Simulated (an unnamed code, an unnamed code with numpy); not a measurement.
# BAs under biaxial strain, [001] free, part 2 of 2

How do the gap, the valleys and the masses of BAs change in a film strained to its substrate, grown along [001]? The cell was relaxed beforehand at this level; its volume lies 0.3 % over that of the starting entry.

unnamed code; DFT r2SCAN, spin-orbit coupling, plane waves, PAW; PAW set soft_1.

So far, gap (eV): step 4 (band edges, strain +0 %) 1.31; step 6 (strain -0.005) 1.24; step 8 (strain 0.005) 1.22; step 10 (strain -0.01) 1.17; step 12 (strain 0.01) 1.12.

## Step 14: Band edges, strain -1.5 %

input.yaml reads:

```yaml
crystal:
  lattice:
    - [0.0, 2.3553456672, 2.4077899199]
    - [2.3553456672, 0.0, 2.4077899199]
    - [2.3553456672, 2.3553456672, 0.0]
  atoms:
    - { symbol: B, position: [0.0, 0.0, 0.0] }
    - { symbol: As, position: [0.75, 0.75, 0.75] }
kpoints:
  mp_grid: { grid: [8, 8, 8] }
hamiltonian:
  xc: r2scan
  pseudopotentials: { kind: paw_fr, paw: { folder: soft_1 } }
scf:
  occupations: { method: gaussian, width: 0.01 }
  n_extra_bands: 16
output:
  eigenvalues: true
  eigenstates:
    kpoints:
      - [0.0, 0.397842578, 0.397842578]
      - [0.0, 0.400841497, 0.400841497]
      - [0.002998919, 0.397842578, 0.400841497]
      - [0.003065693, 0.400908271, 0.397842578]
      - [0.002120556, 0.399963134, 0.40208369]
      - [-0.002120556, 0.399963134, 0.397842578]
      - [0.002167773, 0.402130906, 0.399963134]
      - [-0.002167773, 0.397795361, 0.399963134]
      [... 204 more points cut here ...]
magnetization:
  noncollinear: true
  spin_orbit: true
checkpoint:
  read: start.run
  write: ck
  compress: false
  write_wavefunctions: false
  write_every: 100000
```

The run is started by

```
dft run input.yaml --threads 4 --pin off --max-ram 9216MiB --backend cpu --events-out ev --progress --plain --runs-dir out
```

The job ended after 31 s (4 threads of Intel Xeon at 2.50GHz (Skylake/Cascade Lake), shared host; peak memory 0.59 GiB).

Principal masses from central differences at 0.008 and 0.03 1/Å; none where several bands meet, where no mass tensor could be fitted or where the gap at the point is too small for a parabola; further search points (duplicates, points on the flank of a listed extremum, points without a mass tensor) are left out. Band extrema:

```
      band  point      k1      k2      k3  valleys in the zone  degeneracy  E - E_VBM (eV)  direct gap there (eV)  m1 (m_e)  m2 (m_e)  m3 (m_e)  DOS mass of one valley (m_e)  conductivity mass (m_e)  non-parabolicity (1/eV)
conduction    Γ-X       0  0.3978  0.3978                    4           2           1.104                  5.383     0.206      0.21      1.06                         0.358                    0.284                        -
conduction    Γ-X  0.3984  0.3984       0                    2           2           1.411                  5.497     0.207     0.207       1.1                         0.361                    0.283                        -
   valence      Γ       0       0       0                    1           2               0                  3.166     0.208     0.215     0.215                         0.213                    0.213                        -
```

The gap is 1.104 eV, -202 meV against the first member of the series.

## Step 15: Cell, strain +1.5 %

The cell differs from the one that the last finished run ended in (a 3.368 → 3.396 Å, b 3.368 → 3.396 Å, c 3.331 → 3.432 Å, α 60.4 → 59.6°, β 60.4 → 59.6°, γ 59.3 → 60.7°).

input.yaml, the sections that differ from step 14:

```yaml
crystal:
  lattice:
    - [0.0, 2.4270820834, 2.3746378307]
    - [2.4270820834, 0.0, 2.3746378307]
    - [2.4270820834, 2.4270820834, 0.0]
  atoms:
    - { symbol: B, position: [0.0, 0.0, 0.0] }
    - { symbol: As, position: [0.75, 0.75, 0.75] }
scf:
  occupations: { method: gaussian, width: 0.02 }
output:
  forces: true
  stress: true
  eigenvalues: true
# kpoints, hamiltonian, magnetization: as in step 14
# checkpoint: removed
```

Elapsed: 11 s, on 4 threads; peak memory 0.58 GiB.

With a free strain of -0.69 %, built into this cell, the stress on the free axis is gone.

## Step 16: Band edges, strain +1.5 %

input.yaml, the sections that differ from step 15:

```yaml
scf:
  occupations: { method: gaussian, width: 0.01 }
  n_extra_bands: 16
output:
  eigenvalues: true
  eigenstates:
    kpoints:
      - [0.0, 0.396297123, 0.396297123]
      - [0.0, 0.39938738, 0.39938738]
      - [0.003090257, 0.396297123, 0.39938738]
      - [0.003023483, 0.399320606, 0.396297123]
      - [0.002185142, 0.398482265, 0.400667407]
      - [-0.002185142, 0.398482265, 0.396297123]
      - [0.002137925, 0.40062019, 0.398482265]
      - [-0.002137925, 0.39634434, 0.398482265]
      [... 151 more points cut here ...]
checkpoint:
  read: start.run
  write: ck
  compress: false
  write_wavefunctions: false
  write_every: 100000
# crystal, kpoints, hamiltonian, magnetization: as in step 15
```

Elapsed: 25 s, on 4 threads; peak memory 0.6 GiB.

Principal masses from central differences at 0.008 and 0.03 1/Å; none where several bands meet, where no mass tensor could be fitted or where the gap at the point is too small for a parabola. Band extrema:

```
      band  point      k1      k2      k3  valleys in the zone  degeneracy  E - E_VBM (eV)  direct gap there (eV)  m1 (m_e)  m2 (m_e)  m3 (m_e)  DOS mass of one valley (m_e)  conductivity mass (m_e)  non-parabolicity (1/eV)
conduction    Γ-X       0  0.3963  0.3963                    4           2           1.325                  5.296     0.208     0.211      1.08                         0.362                    0.287                        -
conduction    Γ-X  0.3956  0.3956       0                    2           2           1.028                  5.214     0.211     0.211      1.04                         0.359                    0.287                        -
   valence      Γ       0       0       0                    1           2               0                  3.083     0.206     0.208     0.208                         0.207                    0.207                        -
```

The gap is 1.028 eV, -278 meV against the first member of the series.

## Step 17: Cell, strain -2 %

The cell differs from the one that the last finished run ended in (a 3.396 → 3.364 Å, b 3.396 → 3.364 Å, c 3.432 → 3.314 Å, α 59.6 → 60.5°, β 59.6 → 60.5°, γ 60.7 → 59.0°).

input.yaml, the sections that differ from step 16:

```yaml
crystal:
  lattice:
    - [0.0, 2.3433895978, 2.4133152681]
    - [2.3433895978, 0.0, 2.4133152681]
    - [2.3433895978, 2.3433895978, 0.0]
  atoms:
    - { symbol: B, position: [0.0, 0.0, 0.0] }
    - { symbol: As, position: [0.75, 0.75, 0.75] }
scf:
  occupations: { method: gaussian, width: 0.02 }
output:
  forces: true
  stress: true
  eigenvalues: true
# kpoints, hamiltonian, magnetization: as in step 16
# checkpoint: removed
```

Wall time 11 s (4 threads); peak memory 0.57 GiB; 38 s of CPU time.

With a free strain of +0.92 %, built into this cell, the stress on the free axis is gone.

## Step 18: Band edges, strain -2 %

input.yaml, the sections that differ from step 17:

```yaml
scf:
  occupations: { method: gaussian, width: 0.01 }
  n_extra_bands: 16
output:
  eigenvalues: true
  eigenstates:
    kpoints:
      - [0.0, 0.3981654, 0.3981654]
      - [0.0, 0.401149097, 0.401149097]
      - [0.002983696, 0.3981654, 0.401149097]
      - [0.003072728, 0.401238129, 0.3981654]
      - [0.002109792, 0.400275192, 0.402384984]
      - [-0.002109792, 0.400275192, 0.3981654]
      - [0.002172747, 0.402447939, 0.400275192]
      - [-0.002172747, 0.398102445, 0.400275192]
      [... 204 more points cut here ...]
checkpoint:
  read: start.run
  write: ck
  compress: false
  write_wavefunctions: false
  write_every: 100000
# crystal, kpoints, hamiltonian, magnetization: as in step 17
```

Wall time 30 s (4 threads); peak memory 0.59 GiB; 1.9 min of CPU time.

Principal masses from central differences at 0.008 and 0.03 1/Å; none where several bands meet, where no mass tensor could be fitted or where the gap at the point is too small for a parabola; further search points (duplicates, points on the flank of a listed extremum, points without a mass tensor) are left out. Band extrema:

```
      band  point      k1      k2      k3  valleys in the zone  degeneracy  E - E_VBM (eV)  direct gap there (eV)  m1 (m_e)  m2 (m_e)  m3 (m_e)  DOS mass of one valley (m_e)  conductivity mass (m_e)  non-parabolicity (1/eV)
conduction    Γ-X       0  0.3982  0.3982                    4           2           1.035                  5.392     0.206      0.21      1.05                         0.357                    0.284                        -
conduction    Γ-X  0.3989  0.3989       0                    2           2           1.446                  5.545     0.206     0.206      1.11                         0.361                    0.283                        -
   valence      Γ       0       0       0                    1           2               0                  3.137     0.204     0.215     0.215                         0.211                    0.211                        -
```

The gap is 1.035 eV, -271 meV against the first member of the series.

## Step 19: Cell, strain +2 %

The cell differs from the one that the last finished run ended in (a 3.364 → 3.400 Å, b 3.364 → 3.400 Å, c 3.314 → 3.449 Å, α 60.5 → 59.5°, β 60.5 → 59.5°, γ 59.0 → 61.0°).

input.yaml, the sections that differ from step 18:

```yaml
crystal:
  lattice:
    - [0.0, 2.4390381528, 2.3691124825]
    - [2.4390381528, 0.0, 2.3691124825]
    - [2.4390381528, 2.4390381528, 0.0]
  atoms:
    - { symbol: B, position: [0.0, 0.0, 0.0] }
    - { symbol: As, position: [0.75, 0.75, 0.75] }
scf:
  occupations: { method: gaussian, width: 0.02 }
output:
  forces: true
  stress: true
  eigenvalues: true
# kpoints, hamiltonian, magnetization: as in step 18
# checkpoint: removed
```

Elapsed: 11 s, on 4 threads; peak memory 0.59 GiB.

With a free strain of -0.92 %, built into this cell, the stress on the free axis is gone.

## Step 20: Band edges, strain +2 %

input.yaml, the sections that differ from step 19:

```yaml
scf:
  occupations: { method: gaussian, width: 0.01 }
  n_extra_bands: 16
output:
  eigenvalues: true
  eigenstates:
    kpoints:
      - [0.0, 0.396108279, 0.396108279]
      - [0.0, 0.399213759, 0.399213759]
      - [0.00310548, 0.396108279, 0.399213759]
      - [0.003016448, 0.399124726, 0.396108279]
      - [0.002195906, 0.398304185, 0.40050009]
      - [-0.002195906, 0.398304185, 0.396108279]
      - [0.002132951, 0.400437135, 0.398304185]
      - [-0.002132951, 0.396171234, 0.398304185]
      [... 151 more points cut here ...]
checkpoint:
  read: start.run
  write: ck
  compress: false
  write_wavefunctions: false
  write_every: 100000
# crystal, kpoints, hamiltonian, magnetization: as in step 19
```

Run time: 25 s. Hardware: 4 threads; peak memory 0.59 GiB; 93 s of CPU time.

Principal masses from central differences at 0.008 and 0.03 1/Å; none where several bands meet, where no mass tensor could be fitted or where the gap at the point is too small for a parabola. Band extrema:

```
      band  point      k1      k2      k3  valleys in the zone  degeneracy  E - E_VBM (eV)  direct gap there (eV)  m1 (m_e)  m2 (m_e)  m3 (m_e)  DOS mass of one valley (m_e)  conductivity mass (m_e)  non-parabolicity (1/eV)
conduction    Γ-X       0  0.3961  0.3961                    4           2           1.326                  5.276     0.208     0.212      1.08                         0.362                    0.287                        -
conduction    Γ-X  0.3952  0.3952       0                    2           2          0.9326                  5.167     0.212     0.212      1.03                         0.359                    0.288                        -
   valence      Γ       0       0       0                    1           2               0                  3.016     0.203     0.206     0.206                         0.205                    0.205                        -
```

The gap is 0.933 eV, -374 meV against the first member of the series.

## Step 21: The series

This step: DFT r2SCAN, spin-orbit coupling, plane waves, PAW; PAW set soft_1 (unnamed code with numpy post-processing).

In-plane strain imposed, axis 001 free. Series, by row:

```
imposed strain  strain of the first free axis  strain of the second free axis  pressure (GPa)  volume (Å³/atom)  gap (eV)  VBM              CBM  electron conductivity mass (m_e)  hole conductivity mass (m_e)  next valence level below the top (eV)  next conduction valley above the bottom (eV)
         -0.02                        0.00924                               -            4.69             13.25     1.035    Γ  Γ-X (0,0.4,0.4)                             0.284                         0.211                                 0.1047                                         0.411
        -0.015                        0.00693                               -            3.45             13.36     1.104    Γ  Γ-X (0,0.4,0.4)                             0.284                         0.213                                 0.0934                                        0.3067
         -0.01                        0.00462                               -            2.26             13.46     1.172    Γ  Γ-X (0,0.4,0.4)                             0.284                         0.214                                 0.0745                                        0.2034
        -0.005                        0.00231                               -            1.11             13.57      1.24    Γ  Γ-X (0,0.4,0.4)                             0.285                         0.216                                  0.044                                        0.1012
             0                              0                               -               0             13.67     1.306    Γ  Γ-X (0,0.4,0.4)                             0.285                          0.29                                      -                                             -
         0.005                       -0.00231                               -           -1.06             13.78     1.218    Γ  Γ-X (0.4,0.4,0)                             0.286                         0.214                                 0.0543                                           0.1
          0.01                       -0.00462                               -           -2.09             13.88     1.124    Γ  Γ-X (0.4,0.4,0)                             0.286                         0.211                                 0.1141                                         0.199
         0.015                       -0.00693                               -           -3.08             13.99     1.028    Γ  Γ-X (0.4,0.4,0)                             0.287                         0.207                                 0.1762                                         0.297
          0.02                       -0.00924                               -           -4.02             14.09    0.9326    Γ  Γ-X (0.4,0.4,0)                             0.288                         0.205                                 0.2387                                        0.3938
```

## Step 22: Summary of results

```json
{
  "strain -2 %": "gap 1.035 eV, electron conductivity mass 0.284 mₑ",
  "strain -1.5 %": "gap 1.104 eV, electron conductivity mass 0.284 mₑ",
  "strain -1 %": "gap 1.172 eV, electron conductivity mass 0.284 mₑ",
  "strain -0.5 %": "gap 1.240 eV, electron conductivity mass 0.285 mₑ",
  "strain +0 %": "gap 1.306 eV, electron conductivity mass 0.285 mₑ",
  "strain +0.5 %": "gap 1.218 eV, electron conductivity mass 0.286 mₑ",
  "strain +1 %": "gap 1.124 eV, electron conductivity mass 0.286 mₑ",
  "strain +1.5 %": "gap 1.028 eV, electron conductivity mass 0.287 mₑ",
  "strain +2 %": "gap 0.933 eV, electron conductivity mass 0.288 mₑ"
}
```

Under compression the gap changes by -136 meV for each per cent of compression (line through 5 points, worst residual 1 meV). Under tension the gap changes by -187 meV for each per cent of tension (line through 5 points, worst residual 3 meV). At small strain the free axis responds with -0.46 times the imposed strain, which is −2C12/C11 in a cubic crystal. The strain splits the valence top: the next level lies 74 meV below it at -1 % and 114 meV below it at +1 %. The structure type is kept, and no dislocations or phase changes relieve the strain. Valleys keep the names that they have in the unstrained crystal. The electron mass in the table averages three directions; which valleys are lowest decides the masses in and across the plane. Masses in the series are curvatures where the edge is a single band and thermal averages where it is degenerate or crowded, so they are not all alike in kind. Semilocal functionals usually give gaps that are too small, and light masses that are too light along with them. The PAW files were made for PBE, whichever functional acts on the valence electrons.

[Launcher and loader lines and one remark on files are left out of these logs.]

[Logs are printed without paths, hosts, clocks, repeated set-up lines and the standing remarks that a program may print on its own settings, such as how far it seeks lower states.]

[Hosts, paths, dates, database ids (printed as entryN), source tags and the programs' standing remarks are cut or masked in the printed files.]
